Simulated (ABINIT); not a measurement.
SnS2 (Berndtite-2T), treated twice.

The database entry behind the starting cell differs from later determinations by our own check (c about 0.5 % short), so it need not match the best structure at ambient conditions.

It takes space group P-3m1 (No. 164, trigonal). Conventional cell: a = 3.639 Å, b = 3.639 Å, c = 5.868 Å, α = 90.00°, β = 90.00°, γ = 120.00°. Nearest to Sn lie 6 S at 2.56 Å. Nearest to S lie 3 Sn at 2.56 Å. Farther neighbours and most contacts between anions are not listed.

```
Sn S
1.0
     3.63900    0.00000    0.00000
    -1.81950    3.15147    0.00000
     0.00000    0.00000    5.86800
Sn S
1 2
Cartesian
  0.0000 0.0000 0.0000
  0.0000 2.1010 1.4670
  1.8195 1.0505 4.4010
```

The cell and positions come from the Crystallography Open Database and are kept as given unless a step says otherwise.

The first (ABINIT, G0W0 on PBEsol, norm-conserving files, 3×3×2 mesh, 220 bands, screening to 179.6 eV, Godby-Needs plasmon pole) moved the gap on the mesh from 1.82 eV to 2.82 eV.

What gap does the second give (ABINIT, evGW0 on PBEsol, norm-conserving files, 3×3×2 mesh, 220 bands, screening to 179.6 eV, Godby-Needs plasmon pole, carried to self-consistency)?

2.95 eV, that is +0.13 eV from the first. Updating the levels in G widens the gap a little.

A denser mesh or path gives a starting gap of 1.32 eV: the GW mesh misses a band edge, so its gaps are not the fundamental one.

The 3×3×2 mesh is coarse for this cell, which bears on the long-range parts of exchange and screening.

Measured cost of this study's runs, whether or not they are used above (ABINIT, PBEsol, SnS2, 3 atoms, cutoff 38 Ha), all on 4 MPI ranks of Arm Neoverse V1, shared host:

| run | k-mesh | bands | screening cutoff | frequencies | runs | wall time |
| --- | --- | --- | --- | --- | --- | --- |
| SCF | 6×6×4 | – | – | – | 1 | 30 s |
| states at fixed density | 3×3×2 | 242 | – | – | 1 | 2 min |
| screening | 3×3×2 | 220 | 6.6 Ha | plasmon pole | 1 | 53 s |
| G0W0 self-energy | 3×3×2 | 220 | 6.6 Ha | plasmon pole | 1 | 40 s |
| evGW0 self-energy, one cycle | 3×3×2 | 220 | 6.6 Ha | plasmon pole | 4 | 3.2 min each |

Each time is that of one step. Some steps read the files of earlier runs, which need not all be listed here.

[Paths, hosts, dates, memory and timing lines, banners, echoed tables and standing remarks are left out of the program output.]

[Logs are printed without paths, hosts, clocks, repeated set-up lines and the standing remarks that a program may print on its own settings, such as how far it seeks lower states.]

[Runs of the session that timed out or met a known fault of the program may be left out.]

[Hosts, paths, dates, database ids (printed as entryN), source tags and the programs' standing remarks are cut or masked in the printed files.]

[G0W0 gaps are taken among the corrected bands and points alone; a level outside them can change the order at an edge.]

[Where the unnamed code stands beside ABINIT at settings called matched, ABINIT's density can come from a denser mesh and the files from another edition; pairs whose starting gaps differed by over 0.03 eV were left out, so agreement reads better than it is.]
